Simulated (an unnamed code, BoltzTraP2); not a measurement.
## AgI: deformation potentials from strained cells

Wanted: volume and shear deformation potentials of AgI, with elastic constants from the same runs.

Calculated with the unnamed code; DFT LDA, scalar-relativistic, plane waves, PAW.

### 1. The starting structure

The structure is tetragonal, space group P4/nmm (No. 129). The conventional cell has a = 4.580 Å, b = 4.580 Å, c = 6.000 Å, α = 90.00°, β = 90.00°, γ = 90.00°. Ag has 4 I at 2.91 Å and 4 Ag at 3.24 Å nearest. Nearest to I lie 4 Ag at 2.91 Å. Farther neighbours and most contacts between anions are not listed.

### 2. The cell as tabulated

The cell keeps its given size, so that the results do not carry the functional's error in volume. The ions relax in it.

File input.yaml:

```yaml
crystal:
  lattice:
    - [4.58, 0.0, 0.0]
    - [0.0, 4.58, 0.0]
    - [0.0, 0.0, 6.0]
  atoms:
    - { symbol: Ag, position: [0.0, 0.0, 0.0] }
    - { symbol: Ag, position: [0.5, 0.5, 0.0] }
    - { symbol: I, position: [0.5, 0.0, 0.3] }
    - { symbol: I, position: [0.0, 0.5, 0.7] }
kpoints:
  mp_grid: { grid: [6, 6, 6] }
hamiltonian:
  xc: lda
scf:
  occupations: { method: gaussian, width: 0.02 }
output:
  forces: true
  stress: true
  eigenvalues: true
  populations: true
  write_density: true
  write_potential: true
  elf: true
  volumetric_format: npy
relax:
  adjacent_minimum: "off"
  f_tol: 0.001
  max_steps: 60
```

Launch:

```sh
$ dft run input.yaml --threads 2 --pin off --max-ram 5120MiB --backend cpu --events-out ev --progress --plain --runs-dir out
```

Numbers of over 12 decimals in the logs are rounded to 6 here.

The log of the run:

```text
[...]
atoms:
    - { symbol: Ag, position: [0, 0, 1.1564823173178715e-18] }
    - { symbol: Ag, position: [0.5, 0.5, 1.1564823173178715e-18] }
    - { symbol: I, position: [0.5, 0, 0.279033] }
    - { symbol: I, position: [0, 0.5, 0.720967] }
--- Löwdin populations: 4 sites ---
  site symbol       q [e]
     0     Ag     18.5561
     1     Ag     18.5561
     2      I     17.2881
     3      I     17.2881
  spilling = 0.004329 (of n_electrons = 72.000000)
[key lines of the parts left out:]
SCF converged after 4 iterations
Free energy (F): -29628.527286 eV
Fermi energy:    8.172466 eV
P = ⅓ Tr σ = -1.8131 GPa (-18.131 kbar)
```

It took 28 s on 2 threads of Arm Neoverse V2, shared host; peak memory 0.48 GiB.

The steps of the relaxation:

```
step  energy less that of the first step (eV)  largest force component (eV/Å)
   1                                   0.0000                          0.6786
   2                                  -0.0589                          0.4217
   3                                  -0.0871                          0.0596
   4                                  -0.0877                          0.0003
   5                                  -0.0877                          0.0003
```

The run keeps the 16 symmetry operations that it works with, so distortions that break them were not tested.

The atoms that moved most (Å):

```
atom     dx     dy      dz  length
  I4  0.000  0.000   0.126   0.126
  I3  0.000  0.000  -0.126   0.126
```

The relaxed structure:

```xyz
4
Lattice="4.5800 0.0000 0.0000 0.0000 4.5800 0.0000 0.0000 0.0000 6.0000" Properties=species:S:1:pos:R:3 pbc="T T T"
Ag    0.0000    0.0000    0.0000
Ag    2.2900    2.2900    0.0000
I     2.2900    0.0000    1.6742
I     0.0000    2.2900    4.3258
```

Numbers from this step:

```yaml
free_energy: -29628.5273 eV
pressure: -1.813 GPa
energy_per_atom: -7407.1318 eV
volume_per_atom: 31.46 Å³
vbm_k: 0, 0, 0
cbm_k: 0, 0, 0
gap_on_the_ground_state_mesh: 1.265 eV
direct_gap_on_the_ground_state_mesh: 1.265 eV
```

The relaxation ends 22 meV an atom lower, with a largest force component of 2.9e-4 eV/Å.

### 3. Curvature at the band edges

Central differences along 13 directions give the curvature at each extremum. Two step lengths are used, which the caption names.

File input.yaml:

```yaml
crystal:
  lattice:
    - [4.58, 0.0, 0.0]
    - [0.0, 4.58, 0.0]
    - [0.0, 0.0, 6.0]
  atoms:
    - { symbol: Ag, position: [0.0, 0.0, 0.0] }
    - { symbol: Ag, position: [0.5, 0.5, 0.0] }
    - { symbol: I, position: [0.5, 0.0, 0.2790326551] }
    - { symbol: I, position: [0.0, 0.5, 0.7209673449] }
kpoints:
  mp_grid: { grid: [6, 6, 6] }
hamiltonian:
  xc: lda
scf:
  occupations: { method: gaussian, width: 0.01 }
  n_extra_bands: 10
output:
  eigenvalues: true
  eigenstates:
    kpoints:
      - [0.0, 0.0, 0.0]
      - [0.005831437, 0.0, 0.0]
      - [0.0, 0.005831437, 0.0]
      - [0.0, 0.0, 0.007639437]
      - [0.004123449, 0.004123449, 0.0]
      - [0.004123449, -0.004123449, 0.0]
      - [0.004123449, 0.0, 0.005401898]
      - [0.004123449, 0.0, -0.005401898]
      [... 98 more points cut here ...]
checkpoint:
  read: start.run
  write: ck
  compress: false
  write_wavefunctions: false
  write_every: 100000
```

The log of the run:

```text
[...]
Crystal: 4 atoms, lattice volume = 125.858 Å³
Basis set: ecut = 420 eV, 2469 PW (Γ)
Bands: 46, of which v1, the nominal top of the filled ones, is band 36 counted from 1 (35 counted from 0)
Symmetry: 16 space group operations
[...]
k-points: 40 of 216
[...]
--- Band table (eV; the first three rows and the last of 40) ---
  k-point 0: bands = [... 32 lower, 5.6102, 7.0630, 7.5401, 7.5401, 8.8046, 10.5815, 11.2020, 12.8744, ... 6 higher]
  k-point 1: bands = [... 32 lower, 5.6848, 6.8839, 7.4250, 7.4250, 9.2307, 10.6491, 11.2896, 13.0097, ... 6 higher]
  k-point 2: bands = [... 32 lower, 5.8703, 6.6604, 7.1633, 7.1633, 10.1120, 10.8300, 11.4098, 12.4520, ... 6 higher]
  k-point 39: bands = [... 32 lower, 5.1021, 5.1021, 5.7079, 5.7079, 12.2992, 12.2992, 12.6725, 12.6725, ... 6 higher]
[key lines of the parts left out:]
SCF converged after 3 iterations
Free energy (F): -29628.527286 eV
Fermi energy:    8.172382 eV
```

Run time: 14 s. Hardware: 2 threads; peak memory 0.53 GiB.

Numbers from this step:

```yaml
gap: 1.265 eV
least_direct_gap_at_the_extrema: 1.265 eV
```

Principal masses from central differences at 0.008 and 0.03 1/Å; none where several bands meet, where no mass tensor could be fitted or where the gap at the point is too small for a parabola. Band extrema:

```
      band  point  k1  k2  k3  valleys in the zone  degeneracy  E - E_VBM (eV)  direct gap there (eV)  m1 (m_e)  m2 (m_e)  m3 (m_e)  DOS mass of one valley (m_e)  conductivity mass (m_e)  non-parabolicity (1/eV)
conduction      Γ   0   0   0                    1           1           1.265                  1.265     0.179     0.179     0.235                         0.196                    0.195                        -
   valence      Γ   0   0   0                    1           2               0                  1.265         -         -         -                             -                        -                        -
```

The refined gap is 1.265 eV, within a few meV of the value on the ground-state mesh. Spin–orbit coupling is left out, and with these heavy atoms it can move the edges and change the masses.

### 4. Strained cell: uniform, +0.5 %

Uniform scaling of the cell gives the volume potentials and the stiffness against it.

The cell differs from the one that the last finished run ended in (a 4.580 → 4.603 Å, b 4.580 → 4.603 Å, c 6.000 → 6.030 Å).

File input.yaml:

```yaml
crystal:
  lattice:
    - [4.6029, 0.0, 0.0]
    - [0.0, 4.6029, 0.0]
    - [0.0, 0.0, 6.03]
  atoms:
    - { symbol: Ag, position: [0.0, 0.0, 0.0] }
    - { symbol: Ag, position: [0.5, 0.5, 0.0] }
    - { symbol: I, position: [0.5, 0.0, 0.2790326551] }
    - { symbol: I, position: [0.0, 0.5, 0.7209673449] }
kpoints:
  mp_grid: { grid: [6, 6, 4] }
hamiltonian:
  xc: lda
scf:
  occupations: { method: gaussian, width: 0.01 }
  n_extra_bands: 8
output:
  forces: true
  stress: true
  eigenvalues: true
  eigenstates: { kpoints: [[0.0, 0.0, 0.0], [0.0, 0.0, 0.0]] }
  write_potential: true
  volumetric_format: npy
relax:
  adjacent_minimum: "off"
  f_tol: 0.002
  max_steps: 30
```

The log of the run:

```text
[...]
Crystal: 4 atoms, lattice volume = 127.756 Å³
Basis set: ecut = 420 eV, 2485 PW (Γ)
Bands: 44, of which v1, the nominal top of the filled ones, is band 36 counted from 1 (35 counted from 0)
Symmetry: 16 space group operations
[...]
k-points: 30 of 144
[...]
k-point 29: bands = [... 32 lower, 4.9562, 4.9562, 5.4813, 5.4813, 12.0815, 12.0815, 12.4517, 12.4517, ... 4 higher]
--- Relaxed structure (5 steps of the walk, 5 accepted, 0 SCFs on fresh bases) ---
  F+E_penalty+E_count = -29628.50518409 eV   max|allowed force component| = 5.271e-4 eV/Å
  atoms:
    - { symbol: Ag, position: [0, 0, 0.0] }
    - { symbol: Ag, position: [0.5, 0.5, 0.0] }
    - { symbol: I, position: [0.5, 0, 0.275552] }
    - { symbol: I, position: [0, 0.5, 0.724448] }
[key lines of the parts left out:]
SCF converged after 4 iterations
Free energy (F): -29628.505184 eV
Fermi energy:    7.965313 eV
P = ⅓ Tr σ = -1.9116 GPa (-19.116 kbar)
```

Wall time 20 s (2 threads); peak memory 0.44 GiB.

Step by step:

```
step  energy less that of the first step (eV)  largest force component (eV/Å)
   1                                   0.0000                          0.1172
   2                                  -0.0009                          0.0955
   3                                  -0.0025                          0.0023
   4                                  -0.0025                          0.0023
   5                                  -0.0025                          0.0005
```

The run keeps the 16 symmetry operations that it works with, so distortions that break them were not tested.

The atoms that moved most (Å):

```
atom     dx     dy      dz  length
  I3  0.000  0.000  -0.021   0.021
  I4  0.000  0.000   0.021   0.021
```

Final coordinates:

```xyz
4
Lattice="4.6029 0.0000 0.0000 0.0000 4.6029 0.0000 0.0000 0.0000 6.0300" Properties=species:S:1:pos:R:3 pbc="T T T"
Ag    0.0000    0.0000    0.0000
Ag    2.3014    2.3014    0.0000
I     2.3014    0.0000    1.6616
I     0.0000    2.3014    4.3684
```

From the run's Fermi level; bands 1 to 36 are filled. Levels at the listed points:

```
k1  k2  k3  band 34 (eV)  band 35 (eV)  band 36 (eV)  band 37 (eV)  band 38 (eV)  band 39 (eV)
 0   0   0        -1.058       -0.6501       -0.6501          0.65         2.365         2.989
 0   0   0        -1.058       -0.6501       -0.6501          0.65         2.365         2.989
```

The pressure is -1.91 GPa.

First to last step the energy falls by 0.002 eV; the largest move, 0.021 Å, is that of I3 and 1 other atom alike.

### 5. Strained cell: uniform, -0.5 %

The same strain reversed: the difference of the two runs gives the linear term.

The cell differs from the one that the last finished run ended in (a 4.603 → 4.557 Å, b 4.603 → 4.557 Å, c 6.030 → 5.970 Å).

Changes to input.yaml since step 4:

```diff
@@ -2,5 +2,5 @@
   lattice:
-    - [4.6029, 0.0, 0.0]
-    - [0.0, 4.6029, 0.0]
-    - [0.0, 0.0, 6.03]
+    - [4.5571, 0.0, 0.0]
+    - [0.0, 4.5571, 0.0]
+    - [0.0, 0.0, 5.97]
   atoms:
```

The log of the run:

```text
[...]
Crystal: 4 atoms, lattice volume = 123.980 Å³
Basis set: ecut = 420 eV, 2435 PW (Γ)
Bands: 44, of which v1, the nominal top of the filled ones, is band 36 counted from 1 (35 counted from 0)
Symmetry: 16 space group operations
[...]
k-points: 30 of 144
[...]
k-point 29: bands = [... 32 lower, 5.2521, 5.2521, 5.9390, 5.9390, 12.5253, 12.5253, 12.8992, 12.8992, ... 4 higher]
--- Relaxed structure (5 steps of the walk, 5 accepted, 0 SCFs on fresh bases) ---
  F+E_penalty+E_count = -29628.54779681 eV   max|allowed force component| = 3.226e-4 eV/Å
  atoms:
    - { symbol: Ag, position: [0, 0, 0.0] }
    - { symbol: Ag, position: [0.5, 0.5, 0.0] }
    - { symbol: I, position: [0.5, 0, 0.282423] }
    - { symbol: I, position: [0, 0.5, 0.717577] }
[key lines of the parts left out:]
SCF converged after 4 iterations
Free energy (F): -29628.547797 eV
Fermi energy:    8.385394 eV
P = ⅓ Tr σ = -1.6857 GPa (-16.857 kbar)
```

Wall time 18 s (2 threads); peak memory 0.43 GiB; 35 s of CPU time.

Step by step:

```
step  energy less that of the first step (eV)  largest force component (eV/Å)
   1                                   0.0000                          0.1237
   2                                  -0.0003                          0.1149
   3                                  -0.0025                          0.0029
   4                                  -0.0025                          0.0029
   5                                  -0.0025                          0.0003
```

Forces are held to the 16 operations that the run works with; a distortion that breaks them can't arise in this run.

The atoms that moved most (Å):

```
atom     dx     dy      dz  length
  I3  0.000  0.000   0.020   0.020
  I4  0.000  0.000  -0.020   0.020
```

The relaxed structure:

```cif
data_structure
_symmetry_space_group_name_H-M 'P 1'
_symmetry_Int_Tables_number 1
_cell_length_a 4.5571
_cell_length_b 4.5571
_cell_length_c 5.9700
_cell_angle_alpha 90.000
_cell_angle_beta 90.000
_cell_angle_gamma 90.000
_cell_volume 123.98
loop_
_atom_site_label
_atom_site_type_symbol
_atom_site_fract_x
_atom_site_fract_y
_atom_site_fract_z
_atom_site_occupancy
Ag1 Ag 0.00000 0.00000 0.00000 1
Ag2 Ag 0.50000 0.50000 0.00000 1
I3 I 0.50000 0.00000 0.28242 1
I4 I 0.00000 0.50000 0.71758 1
```

From the run's Fermi level; bands 1 to 36 are filled. Levels at the listed points:

```
k1  k2  k3  band 34 (eV)  band 35 (eV)  band 36 (eV)  band 37 (eV)  band 38 (eV)  band 39 (eV)
 0   0   0        -1.163       -0.6147       -0.6147        0.6147          2.45         3.071
 0   0   0        -1.163       -0.6147       -0.6147        0.6147          2.45         3.071
```

The pressure is -1.69 GPa.

### 6. Strained cell: along x, +0.5 %

A stretch along x gives the potentials and stresses for that axis.

The cell differs from the one that the last finished run ended in (a 4.557 → 4.603 Å, b 4.557 → 4.580 Å, c 5.970 → 6.000 Å).

Changes to input.yaml since step 5:

```diff
@@ -2,5 +2,5 @@
   lattice:
-    - [4.5571, 0.0, 0.0]
-    - [0.0, 4.5571, 0.0]
-    - [0.0, 0.0, 5.97]
+    - [4.6029, 0.0, 0.0]
+    - [0.0, 4.58, 0.0]
+    - [0.0, 0.0, 6.0]
   atoms:
```

The log of the run:

```text
[...]
Crystal: 4 atoms, lattice volume = 126.488 Å³
Basis set: ecut = 420 eV, 2485 PW (Γ)
Bands: 44, of which v1, the nominal top of the filled ones, is band 36 counted from 1 (35 counted from 0)
Symmetry: 8 space group operations
[...]
k-points: 48 of 144
[...]
k-point 47: bands = [... 32 lower, 5.0559, 5.0559, 5.6281, 5.6281, 12.2283, 12.2283, 12.6078, 12.6078, ... 4 higher]
--- Relaxed structure (5 steps of the walk, 5 accepted, 0 SCFs on fresh bases) ---
  F+E_penalty+E_count = -29628.51805364 eV   max|allowed force component| = 1.556e-4 eV/Å
  atoms:
    - { symbol: Ag, position: [0.0, 0.0, 0.00100603] }
    - { symbol: Ag, position: [0.5, 0.5, -0.00100603] }
    - { symbol: I, position: [0.5, 0.0, 0.277933] }
    - { symbol: I, position: [0.0, 0.5, 0.722067] }
[key lines of the parts left out:]
SCF converged after 4 iterations
Free energy (F): -29628.518054 eV
Fermi energy:    8.104098 eV
P = ⅓ Tr σ = -1.8554 GPa (-18.554 kbar)
```

Elapsed: 32 s, on 2 threads; peak memory 0.49 GiB; 63 s of CPU time.

The steps of the relaxation:

```
step  energy less that of the first step (eV)  largest force component (eV/Å)
   1                                   0.0000                          0.0378
   2                                  -0.0001                          0.0326
   3                                  -0.0003                          0.0052
   4                                  -0.0003                          0.0033
   5                                  -0.0003                          0.0002
```

Forces are held to the 8 operations that the run works with; a distortion that breaks them can't arise in this run.

The relaxed structure:

```cif
data_structure
_symmetry_space_group_name_H-M 'P 1'
_symmetry_Int_Tables_number 1
_cell_length_a 4.6029
_cell_length_b 4.5800
_cell_length_c 6.0000
_cell_angle_alpha 90.000
_cell_angle_beta 90.000
_cell_angle_gamma 90.000
_cell_volume 126.49
loop_
_atom_site_label
_atom_site_type_symbol
_atom_site_fract_x
_atom_site_fract_y
_atom_site_fract_z
_atom_site_occupancy
Ag1 Ag 0.00000 0.00000 0.00101 1
Ag2 Ag 0.50000 0.50000 0.99899 1
I3 I 0.50000 0.00000 0.27793 1
I4 I 0.00000 0.50000 0.72207 1
```

From the run's Fermi level; bands 1 to 36 are filled. Levels at the listed points:

```
k1  k2  k3  band 34 (eV)  band 35 (eV)  band 36 (eV)  band 37 (eV)  band 38 (eV)  band 39 (eV)
 0   0   0         -1.09       -0.6438       -0.6367        0.6367         2.378         3.013
 0   0   0         -1.09       -0.6438       -0.6367        0.6367         2.378         3.013
```

### 7. Strained cell: along x, -0.5 %

The opposite sign, so that central differences cancel the even orders.

The cell differs from the one that the last finished run ended in (a 4.603 → 4.557 Å).

Changes to input.yaml since step 6:

```diff
@@ -2,3 +2,3 @@
   lattice:
-    - [4.6029, 0.0, 0.0]
+    - [4.5571, 0.0, 0.0]
     - [0.0, 4.58, 0.0]
```

The log of the run:

```text
[...]
Crystal: 4 atoms, lattice volume = 125.229 Å³
Basis set: ecut = 420 eV, 2457 PW (Γ)
Bands: 44, of which v1, the nominal top of the filled ones, is band 36 counted from 1 (35 counted from 0)
Symmetry: 8 space group operations
[...]
k-points: 48 of 144
[...]
--- Relaxed structure (5 steps of the walk, 5 accepted, 0 SCFs on fresh bases) ---
  F+E_penalty+E_count = -29628.53593586 eV   max|allowed force component| = 2.081e-4 eV/Å
  atoms:
    - { symbol: Ag, position: [0, 0.0, -0.00102942] }
    - { symbol: Ag, position: [0.500000, 0.500000, 0.00102942] }
    - { symbol: I, position: [0.500000, 0.0, 0.280104] }
    - { symbol: I, position: [0, 0.500000, 0.719896] }
[key lines of the parts left out:]
SCF converged after 5 iterations
Free energy (F): -29628.535936 eV
Fermi energy:    8.244944 eV
P = ⅓ Tr σ = -1.7657 GPa (-17.657 kbar)
```

The job ended after 33 s (2 threads; peak memory 0.49 GiB).

Relaxation path:

```
step  energy less that of the first step (eV)  largest force component (eV/Å)
   1                                   0.0000                          0.0386
   2                                  -0.0001                          0.0340
   3                                  -0.0003                          0.0054
   4                                  -0.0003                          0.0031
   5                                  -0.0003                          0.0002
```

Forces are held to the 8 operations that the run works with; a distortion that breaks them can't arise in this run.

The relaxed structure:

```
Ag I
1.0
     4.55710    0.00000    0.00000
     0.00000    4.58000    0.00000
     0.00000    0.00000    6.00000
Ag I
2 2
Direct
  0.00000 0.00000 0.99897
  0.50000 0.50000 0.00103
  0.50000 0.00000 0.28010
  0.00000 0.50000 0.71990
```

From the run's Fermi level; bands 1 to 36 are filled. Levels at the listed points:

```
k1  k2  k3  band 34 (eV)  band 35 (eV)  band 36 (eV)  band 37 (eV)  band 38 (eV)  band 39 (eV)
 0   0   0        -1.132       -0.6313       -0.6243        0.6243         2.433         3.047
 0   0   0        -1.132       -0.6313       -0.6243        0.6243         2.433         3.047
```

### 8. Strained cell: along z, +0.5 %

A stretch along z gives the potentials and stresses for that axis.

The cell differs from the one that the last finished run ended in (a 4.557 → 4.580 Å, c 6.000 → 6.030 Å).

Changes to input.yaml since step 7:

```diff
@@ -2,5 +2,5 @@
   lattice:
-    - [4.5571, 0.0, 0.0]
+    - [4.58, 0.0, 0.0]
     - [0.0, 4.58, 0.0]
-    - [0.0, 0.0, 6.0]
+    - [0.0, 0.0, 6.03]
   atoms:
```

The log of the run:

```text
[...]
Crystal: 4 atoms, lattice volume = 126.488 Å³
Basis set: ecut = 420 eV, 2469 PW (Γ)
Bands: 44, of which v1, the nominal top of the filled ones, is band 36 counted from 1 (35 counted from 0)
Symmetry: 16 space group operations
[...]
k-points: 30 of 144
[...]
k-point 29: bands = [... 32 lower, 5.0477, 5.0477, 5.6397, 5.6397, 12.2205, 12.2205, 12.5794, 12.5794, ... 4 higher]
--- Relaxed structure (4 steps of the walk, 4 accepted, 0 SCFs on fresh bases) ---
  F+E_penalty+E_count = -29628.52374846 eV   max|allowed force component| = 2.672e-4 eV/Å
  atoms:
    - { symbol: Ag, position: [0, 0, 0] }
    - { symbol: Ag, position: [0.5, 0.5, 0] }
    - { symbol: I, position: [0.5, 0, 0.277779] }
    - { symbol: I, position: [0, 0.5, 0.722221] }
[key lines of the parts left out:]
SCF converged after 3 iterations
Free energy (F): -29628.523748 eV
Fermi energy:    8.103620 eV
P = ⅓ Tr σ = -1.8357 GPa (-18.357 kbar)
```

Run time: 16 s. Hardware: 2 threads; peak memory 0.44 GiB.

From the run's Fermi level; bands 1 to 36 are filled. Levels at the listed points:

```
k1  k2  k3  band 34 (eV)  band 35 (eV)  band 36 (eV)  band 37 (eV)  band 38 (eV)  band 39 (eV)
 0   0   0        -1.099       -0.6375       -0.6375        0.6375         2.422         3.024
 0   0   0        -1.099       -0.6375       -0.6375        0.6375         2.422         3.024
```

[end of part 1 of 2]

[Launcher and loader lines and one remark on files are left out of these logs.]

[Logs are printed without paths, hosts, clocks, repeated set-up lines and the standing remarks that a program may print on its own settings, such as how far it seeks lower states.]

[Hosts, paths, dates, database ids (printed as entryN), source tags and the programs' standing remarks are cut or masked in the printed files.]
